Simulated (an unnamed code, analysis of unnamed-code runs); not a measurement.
# KPF6 (R-3): the host for defect calculations, part 2 of 4

Aim: the runs on the perfect crystal KPF6 (R-3) that a defect calculation needs first.

unnamed code; plane-wave PAW DFT, PBEsol; relaxation of the host's cell and atoms; PAW set soft_1 (the session's first sound run).

So far: Starting point; Host cell relaxation. The relaxed cell has a = 7.300, c = 7.074 Å (conventional setting).

### 3. Dielectric tensors of the host

The response to a uniform electric field gives the electronic dielectric tensor.

This step: plane-wave PAW DFPT, PBEsol; dielectric tensors, Born charges and zone-centre modes of the host; PAW set soft_1 (unnamed code).

The input, eps/input.yaml:

```yaml
crystal:
  lattice:
    - [3.6499040409, 2.1072730805, 2.3579310855]
    - [-3.6499040409, 2.1072730805, 2.3579310855]
    - [0.0, -4.214546161, 2.3579310855]
  atoms:
    - { symbol: K, position: [0.5, 0.5, 0.5] }
    - { symbol: P, position: [1.0, 0.0, 0.0] }
    - { symbol: F, position: [0.2488641388, 0.9248374727, 0.2273304436] }
    - { symbol: F, position: [0.2273304436, 0.2488641388, 0.9248374727] }
    - { symbol: F, position: [0.0751625273, 0.7726695564, 0.7511358612] }
    - { symbol: F, position: [0.7726695564, 0.7511358612, 0.0751625273] }
    - { symbol: F, position: [0.7511358612, 0.0751625273, 0.7726695564] }
    - { symbol: F, position: [0.9248374727, 0.2273304436, 0.2488641388] }
basis:
  ecutwfc: 420
hamiltonian:
  xc: pbesol
  pseudopotentials: { kind: paw, paw: { folder: soft_1 }, xc_functional: pbe }
kpoints:
  mp_grid: { grid: [5, 5, 5] }
scf:
  occupations: { method: fixed }
  max_iter: 100
phonons:
  method: dfpt
  dielectric: true
  rigid_motions: translations
```

On the command line:

```
dft run input.yaml --threads 4 --pin off --max-ram 11304MiB --backend cpu --events-out ev --progress --plain --runs-dir out
```

Numbers of over 12 decimals in the logs are rounded to 6 here.

What it wrote:

```text
[...]
Crystal: 8 atoms, lattice volume = 108.814 Å³
Basis set: ecut = 420 eV, 2107 PW (Γ), exchange–correlation on 72×72×72 points (8 copies of the dense FFT grid, shifted against one another)
Bands: 36, of which v1, the nominal top of the filled ones, is band 28 counted from 1 (27 counted from 0)
Symmetry: 6 space group operations
k-points: 63 of 125 (irreducible under 1 space group operation, time reversal used)
[...]
SCF iter   1: F=—  HF=-7068.287141 eV  |F-HF|=—  |Δ(HF+E_count)|=         —  Δρ=7.07e-2  dr2=7.63e0  ethr=3.10e-3  ⟨swp⟩=5.9  Hψ=10230  notcnv=0  defer=254
[...]
SCF iter  11: F=-7064.714250 eV  HF=-7064.714250 eV  |F-HF|=2.73e-12  |Δ(HF+E_count)|=  2.65e-10  Δρ=6.63e-8  dr2=3.20e-12  ethr=1.00e-12  ⟨swp⟩=17.8  Hψ=17032  notcnv=0
SCF 1 converged in 11 iterations: F = -7064.714250 eV  dr2 = 3.20e-12
[...]
NSCF: frozen V_eff on 9 k-points
DFPT response loops at Γ: preconditioner auto → none (the input reference at scf.mixing.eps_inf says where Resta's filter doesn't serve); β = 0.50; Broyden in place of MSR1
SCF converged after 11 iterations
Free energy (F): -7064.714250 eV
[...]
Internal energy: -7064.714250 eV  (E = F + TS)
E sigma→0 (E₀):  -7064.714250 eV
Fermi energy:    0.489700 eV
[...]
--- Band table (eV; the first three rows and the last of 63) ---
[...]
[... further k-points left out ...]
--- Phonons (Γ-DFPT): 7 representative perturbations + reference, on 63 of 125 k-points (Σ response iterations 26) ---
  k mesh reduced under 1 symmetry operation, with k and −k counted as one. Each operation leaves every solved perturbation unchanged. A smaller set is not considered because the run solves the response to a homogeneous field
  ASR residual: 2.908e-5 → 0.000e0 eV/Å²; symmetrization residual: 3.408e-6 eV/Å²
  ASR residual per site (eV/Å²): 2.24e-5 2.91e-5 2.66e-5 2.28e-5 2.72e-5 2.28e-5 2.66e-5 2.72e-5
  Γ frequencies (cm⁻¹): 0.00 0.00 0.00 14.91 69.34 69.34 71.92 71.92 114.73 296.80 300.14 300.14 446.12 446.12 448.03 517.96 517.96 535.77 540.62 540.62 706.79 793.54 793.54 795.17
  ε∞ (high-frequency dielectric tensor):
        1.885662     0.000000     0.000000
       -0.000000     1.885662    -0.000000
        0.000000     0.000000     1.923670
  ε⁰ (static dielectric tensor: ions relaxed, cell fixed):
        7.499599     0.000000     0.000000
       -0.000000     7.499599     0.000000
        0.000000     0.000000     5.151466
  ε⁰ − ε∞ (ionic part):
        5.613937     0.000000     0.000000
        0.000000     5.613937     0.000000
        0.000000     0.000000     3.227796
  softest optical mode at Γ: 14.91 cm⁻¹; the repairs (sum rule, projections) moved no ω² at Γ by more than (1.28 cm⁻¹)²
  Born effective charges Z* (e; rows j = field, columns β = displacement):
    site 0:
         1.20732   -0.00466    0.00000
         0.00466    1.20732    0.00000
         0.00000   -0.00000    1.29336
    site 1:
         3.72914    0.01052    0.00000
        -0.01052    3.72914   -0.00000
         0.00000    0.00000    3.89971
    site 2:
        -0.97168    0.20690   -0.27234
         0.20885   -0.67380    0.13697
        -0.27593    0.13974   -0.86551
    site 3:
        -0.56825    0.02407    0.01755
         0.02603   -1.07724   -0.30434
         0.01695   -0.30883   -0.86551
    site 4:
        -0.92830   -0.23390    0.25479
        -0.23195   -0.71719    0.16737
         0.25898    0.16909   -0.86551
    site 5:
        -0.56825    0.02407    0.01755
         0.02603   -1.07724   -0.30434
         0.01695   -0.30883   -0.86551
    site 6:
        -0.97168    0.20690   -0.27234
         0.20885   -0.67380    0.13697
        -0.27593    0.13974   -0.86551
    site 7:
        -0.92830   -0.23390    0.25479
        -0.23195   -0.71719    0.16737
         0.25898    0.16909   -0.86551
  Z* charge neutrality: 4.503e-5 e pre-enforcement
  k-mesh period / interband length: 24.1 Å / 0.82 Å = 29.32 at k = (0.0000, 0.0000, 0.0000), direct gap 7.246 eV — 14 or more, which is no proof of convergence
  optical modes at Γ without the LO–TO term, one row a degenerate level:
      ω (cm⁻¹)  modes    IR ((D/Å)²/amu)
         14.91      1             0.0000
         69.34      2             2.4882
         71.92      2             0.0000
        114.73      1             1.7830
        296.80      1             0.0000
        300.14      2             0.0003
        446.12      2             0.0000
[...]
optical modes at Γ + LO–TO along q̂ = [1.0000, 0.0000, 0.0000]:
      ω (cm⁻¹)  modes    IR ((D/Å)²/amu)
[...]
optical modes at Γ + LO–TO along q̂ = [0.0000, 1.0000, 0.0000]:
      ω (cm⁻¹)  modes    IR ((D/Å)²/amu)
[...]
optical modes at Γ + LO–TO along q̂ = [0.0000, 0.0000, 1.0000]:
      ω (cm⁻¹)  modes    IR ((D/Å)²/amu)
[...]
71.92      2             0.0000
        164.28      1             1.0256
        296.80      1             0.0000
        300.14      2             0.0003
        446.12      2             0.0000
        448.03      1             0.0000
        517.96      2             2.4933
        540.62      2             0.0000
        545.76      1             0.7487
        706.79      1             0.0000
        793.54      2            28.9492
        892.11      1            16.6954
```

Wall time 90 s (4 threads of Arm Neoverse V1, shared host); peak memory 1.2 GiB; 5.4 min of CPU time.

Electronic dielectric tensor:

```
1.89 0.00 0.00
0.00 1.89 0.00
0.00 0.00 1.92
```

Static dielectric tensor:

```
7.50 0.00 0.00
0.00 7.50 0.00
0.00 0.00 5.15
```

The principal values of the electronic dielectric tensor are 1.89, 1.89 and 1.92. The principal values of the static dielectric tensor are 5.15, 7.50 and 7.50.

### 4. Primitive cell on a dense mesh

A dense mesh gives the host's converged energy, against which the supercell's sampling is tested.

This step: plane-wave PAW DFT, PBEsol; single point of the host's primitive cell on a dense mesh; PAW set soft_1 (unnamed code).

dense/input.yaml, as its differences from eps/input.yaml of step 3:

```diff
@@ -16,2 +16,3 @@
   ecutwfc: 420
+  xc_grid: 2
 hamiltonian:
@@ -20,9 +21,5 @@
 kpoints:
-  mp_grid: { grid: [5, 5, 5] }
+  mp_grid: { grid: [6, 6, 6] }
 scf:
-  occupations: { method: fixed }
-  max_iter: 100
-phonons:
-  method: dfpt
-  dielectric: true
-  rigid_motions: translations
+  occupations: { method: fermi_dirac, width: 0.01 }
+  max_iter: 80
```

What it wrote:

```text
[...]
Crystal: 8 atoms, lattice volume = 108.814 Å³
Basis set: ecut = 420 eV, 2107 PW (Γ), exchange–correlation on 72×72×72 points (8 copies of the dense FFT grid, shifted against one another)
Bands: 36, of which v1, the nominal top of the filled ones, is band 28 counted from 1 (27 counted from 0)
Symmetry: 6 space group operations
[...]
k-points: 40 of 216
[...]
SCF iter   1: F=—  HF=-7068.283834 eV  |F-HF|=—  |Δ(HF+E_count)|=         —  Δρ=7.08e-2  dr2=7.66e0  ethr=3.10e-3  ⟨swp⟩=11.3  Hψ=8267  notcnv=0
[...]
SCF iter   9: F=-7064.714453 eV  HF=-7064.714453 eV  |F-HF|=7.97e-9  |Δ(HF+E_count)|=   2.46e-7  Δρ=2.28e-6  dr2=8.32e-9  ethr=1.94e-10  ⟨swp⟩=3.0  Hψ=3160  notcnv=0
SCF 1 converged in 9 iterations: F = -7064.714453 eV  dr2 = 8.32e-9
[...]
SCF converged after 9 iterations
Free energy (F): -7064.714453 eV
[...]
Internal energy: -7064.714453 eV  (E = F + TS)
E sigma→0 (E₀):  -7064.714453 eV
Fermi energy:    4.113672 eV
[...]
```

It took 2.5 s on 4 threads; peak memory 0.44 GiB; 9.4 s of CPU time.

### 5. Self-consistent run

This step: plane-wave PAW DFT, PBEsol; single point of the defect-free supercell, a test of its k-points; PAW set soft_1 (unnamed code).

System of this step: KPF6 (R-3). The cell holds 64 atoms: 8 K, 8 P and 48 F. Cell: a = 9.659 Å, b = 9.659 Å, c = 9.659 Å, α = 98.2°, β = 98.2°, γ = 98.2°.

The input, pristine.sampling/input.yaml:

```yaml
crystal:
  lattice:
    - [7.2998080818, 4.214546161, 4.715862171]
    - [-7.2998080818, 4.214546161, 4.715862171]
    - [0.0, -8.4290923221, 4.715862171]
  atoms:
    - { symbol: K, position: [0.25, 0.25, 0.25] }
    - { symbol: P, position: [0.0, 0.0, 0.0] }
    - { symbol: F, position: [0.1244320694, 0.4624187364, 0.1136652218] }
    - { symbol: F, position: [0.1136652218, 0.1244320694, 0.4624187364] }
    - { symbol: F, position: [0.0375812636, 0.3863347782, 0.3755679306] }
    - { symbol: F, position: [0.3863347782, 0.3755679306, 0.0375812636] }
    - { symbol: F, position: [0.3755679306, 0.0375812636, 0.3863347782] }
    - { symbol: F, position: [0.4624187364, 0.1136652218, 0.1244320694] }
    - { symbol: K, position: [0.25, 0.25, 0.75] }
    - { symbol: P, position: [0.0, 0.0, 0.5] }
    - { symbol: F, position: [0.1244320694, 0.4624187364, 0.6136652218] }
    - { symbol: F, position: [0.1136652218, 0.1244320694, 0.9624187364] }
    - { symbol: F, position: [0.0375812636, 0.3863347782, 0.8755679306] }
    - { symbol: F, position: [0.3863347782, 0.3755679306, 0.5375812636] }
    - { symbol: F, position: [0.3755679306, 0.0375812636, 0.8863347782] }
    - { symbol: F, position: [0.4624187364, 0.1136652218, 0.6244320694] }
    - { symbol: K, position: [0.25, 0.75, 0.25] }
    - { symbol: P, position: [0.0, 0.5, 0.0] }
    - { symbol: F, position: [0.1244320694, 0.9624187364, 0.1136652218] }
    - { symbol: F, position: [0.1136652218, 0.6244320694, 0.4624187364] }
    - { symbol: F, position: [0.0375812636, 0.8863347782, 0.3755679306] }
    - { symbol: F, position: [0.3863347782, 0.8755679306, 0.0375812636] }
    - { symbol: F, position: [0.3755679306, 0.5375812636, 0.3863347782] }
    - { symbol: F, position: [0.4624187364, 0.6136652218, 0.1244320694] }
    - { symbol: K, position: [0.25, 0.75, 0.75] }
    - { symbol: P, position: [0.0, 0.5, 0.5] }
    - { symbol: F, position: [0.1244320694, 0.9624187364, 0.6136652218] }
    - { symbol: F, position: [0.1136652218, 0.6244320694, 0.9624187364] }
    - { symbol: F, position: [0.0375812636, 0.8863347782, 0.8755679306] }
    - { symbol: F, position: [0.3863347782, 0.8755679306, 0.5375812636] }
    - { symbol: F, position: [0.3755679306, 0.5375812636, 0.8863347782] }
    - { symbol: F, position: [0.4624187364, 0.6136652218, 0.6244320694] }
    - { symbol: K, position: [0.75, 0.25, 0.25] }
    - { symbol: P, position: [0.5, 0.0, 0.0] }
    - { symbol: F, position: [0.6244320694, 0.4624187364, 0.1136652218] }
    - { symbol: F, position: [0.6136652218, 0.1244320694, 0.4624187364] }
    - { symbol: F, position: [0.5375812636, 0.3863347782, 0.3755679306] }
    - { symbol: F, position: [0.8863347782, 0.3755679306, 0.0375812636] }
    - { symbol: F, position: [0.8755679306, 0.0375812636, 0.3863347782] }
    - { symbol: F, position: [0.9624187364, 0.1136652218, 0.1244320694] }
    - { symbol: K, position: [0.75, 0.25, 0.75] }
    - { symbol: P, position: [0.5, 0.0, 0.5] }
    - { symbol: F, position: [0.6244320694, 0.4624187364, 0.6136652218] }
    - { symbol: F, position: [0.6136652218, 0.1244320694, 0.9624187364] }
    - { symbol: F, position: [0.5375812636, 0.3863347782, 0.8755679306] }
    - { symbol: F, position: [0.8863347782, 0.3755679306, 0.5375812636] }
    - { symbol: F, position: [0.8755679306, 0.0375812636, 0.8863347782] }
    - { symbol: F, position: [0.9624187364, 0.1136652218, 0.6244320694] }
    - { symbol: K, position: [0.75, 0.75, 0.25] }
    - { symbol: P, position: [0.5, 0.5, 0.0] }
    - { symbol: F, position: [0.6244320694, 0.9624187364, 0.1136652218] }
    - { symbol: F, position: [0.6136652218, 0.6244320694, 0.4624187364] }
    - { symbol: F, position: [0.5375812636, 0.8863347782, 0.3755679306] }
    - { symbol: F, position: [0.8863347782, 0.8755679306, 0.0375812636] }
    - { symbol: F, position: [0.8755679306, 0.5375812636, 0.3863347782] }
    - { symbol: F, position: [0.9624187364, 0.6136652218, 0.1244320694] }
    - { symbol: K, position: [0.75, 0.75, 0.75] }
    - { symbol: P, position: [0.5, 0.5, 0.5] }
    - { symbol: F, position: [0.6244320694, 0.9624187364, 0.6136652218] }
    - { symbol: F, position: [0.6136652218, 0.6244320694, 0.9624187364] }
    - { symbol: F, position: [0.5375812636, 0.8863347782, 0.8755679306] }
    - { symbol: F, position: [0.8863347782, 0.8755679306, 0.5375812636] }
    - { symbol: F, position: [0.8755679306, 0.5375812636, 0.8863347782] }
    - { symbol: F, position: [0.9624187364, 0.6136652218, 0.6244320694] }
basis:
  ecutwfc: 420
  xc_grid: 2
hamiltonian:
  xc: pbesol
  pseudopotentials: { kind: paw, paw: { folder: soft_1 }, xc_functional: pbe }
kpoints:
  mp_grid: { grid: [1, 1, 1] }
scf:
  occupations: { method: fermi_dirac, width: 0.01 }
  max_iter: 80
```

What it wrote:

```text
[...]
Crystal: 64 atoms, lattice volume = 870.512 Å³
Basis set: ecut = 420 eV, 16965 PW (Γ), exchange–correlation on 144×144×144 points (8 copies of the dense FFT grid, shifted against one another)
Bands: 288, of which v1, the nominal top of the filled ones, is band 224 counted from 1 (223 counted from 0)
Symmetry: 48 space group operations
[...]
k-points: 1
[...]
SCF iter   1: F=—  HF=-56546.224159 eV  |F-HF|=—  |Δ(HF+E_count)|=         —  Δρ=7.07e-2  dr2=6.10e1  ethr=3.10e-3  ⟨swp⟩=8.0  Hψ=1552  notcnv=0  defer=16
[...]
SCF iter   9: F=-56517.668768 eV  HF=-56517.668768 eV  |F-HF|=7.23e-8  |Δ(HF+E_count)|=   8.66e-7  Δρ=2.32e-6  dr2=5.34e-8  ethr=1.72e-10  ⟨swp⟩=2.0  Hψ=632  notcnv=0
SCF 1 converged in 9 iterations: F = -56517.668768 eV  dr2 = 5.34e-8
[...]
SCF converged after 9 iterations
Free energy (F): -56517.668768 eV
[...]
Internal energy: -56517.668768 eV  (E = F + TS)
E sigma→0 (E₀):  -56517.668768 eV
Fermi energy:    4.114409 eV
[...]
```

Run time: 7 s. Hardware: 4 threads; peak memory 1 GiB.

This step gave:

| Property | Result |
| --- | --- |
| energy over dense mesh | 7.32e-4 eV/atom |

(Continued in part 3 of 4.)

[Logs are printed without paths, hosts, clocks, repeated set-up lines and the standing remarks that a program may print on its own settings, such as how far it seeks lower states.]

[Hosts, paths, dates, database ids (printed as entryN), source tags and the programs' standing remarks are cut or masked in the printed files.]

[Runs of the host that timed out are not shown.]

[For some hosts the program warned that the k-mesh of the response run may be too coarse for force constants and the static dielectric constant; such warnings are not always shown.]
